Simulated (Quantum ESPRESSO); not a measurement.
# Calculated records

**CdS (Hawleyite): zone-centre phonons**

The structure is cubic, space group F-43m (No. 216). Conventional cell: a = 5.757 Å, b = 5.757 Å, c = 5.757 Å, α = 90.00°, β = 90.00°, γ = 90.00°. Nearest to Cd lie 4 S at 2.49 Å. Nearest to S lie 4 Cd at 2.49 Å. Farther neighbours and most contacts between anions are not listed.

| Item | Value |
| --- | --- |
| method | DFT LDA, scalar-relativistic, plane waves, JTH PAW pseudopotentials |
| program | Quantum ESPRESSO 7.5 |
| settings of one run | cutoff 50 Ry, 8×8×8 k-mesh, fixed occupations, response threshold 1.00e-18, field response on, q point (0, 0, 0) |
| notes | The field response is not converged in its k mesh. ε∞, the Born charges and what follows from them are probably not converged in the k mesh. These are harmonic frequencies at zero temperature: anharmonic shifts and linewidths and thermal expansion are left out. |
| space group after relaxation | F-43m |
| volume per atom | 23.8 Å³ |
| gap on the k-mesh | 0.925 eV |
| highest optical zone-centre mode (no LO-TO term) | 243.8 cm⁻¹ |
| highest mode moved by the LO-TO term (probably not converged in the k mesh) | 292.2 cm⁻¹ |
| mean high-frequency dielectric constant (probably not converged in the k mesh) | 7.63 |
| largest Born charge in size (third of the trace) (probably not converged in the k mesh) | 2.20 e |
| mean static dielectric constant (probably not converged in the k mesh) | 11.0 |
| imaginary optical modes at the zone centre (no q mesh in this session) | none |

At the LDA level the optical modes of CdS (Hawleyite) at the zone centre (no LO-TO term) lie at 244 cm⁻¹. Along the directions run, the highest mode that the macroscopic field moves lies at 292 cm⁻¹.

Measured cost of this study's runs, whether or not they are used above (LDA, CdS, 2 atoms), on shared hosts:

| program | run | k-mesh | cutoff | hardware | runs | wall time |
| --- | --- | --- | --- | --- | --- | --- |
| Quantum ESPRESSO's pw.x | SCF | 6×6×6 | 50 Ry | 4 MPI ranks of Intel Xeon Platinum 8488C (Sapphire Rapids) | 1 | 4.8 s |
| Quantum ESPRESSO's pw.x | cell relaxation | 8×8×8 | 60 Ry | 4 MPI ranks of Intel Xeon Platinum 8488C (Sapphire Rapids) | 1 | 58 s |
| Quantum ESPRESSO's pw.x | SCF | 8×8×8 | 50 Ry | 4 MPI ranks of Intel Xeon Platinum 8488C (Sapphire Rapids) | 10 | 7.7 to 15 s each |
| Quantum ESPRESSO's ph.x | phonons by linear response | 8×8×8 | 50 Ry | 4 MPI ranks of Intel Xeon Platinum 8488C (Sapphire Rapids) | 10 | 74 to 84 s each |
| Quantum ESPRESSO's dynmat.x | zone-centre modes, IR and Raman | 8×8×8 | 50 Ry | 1 thread of Intel Xeon Platinum 8488C (Sapphire Rapids) | 3 | 0.72 to 0.78 s each |
| Quantum ESPRESSO's dynmat.x | zone-centre modes, IR and Raman (altered settings) | 8×8×8 | 50 Ry | 1 thread of Intel Xeon Platinum 8488C (Sapphire Rapids) | 1 | 0.69 s |

Each time is that of one step. Some steps read the files of earlier runs, which need not all be listed here.

[Hosts, paths, dates, database ids (printed as entryN), source tags and the programs' standing remarks are cut or masked in the printed files.]
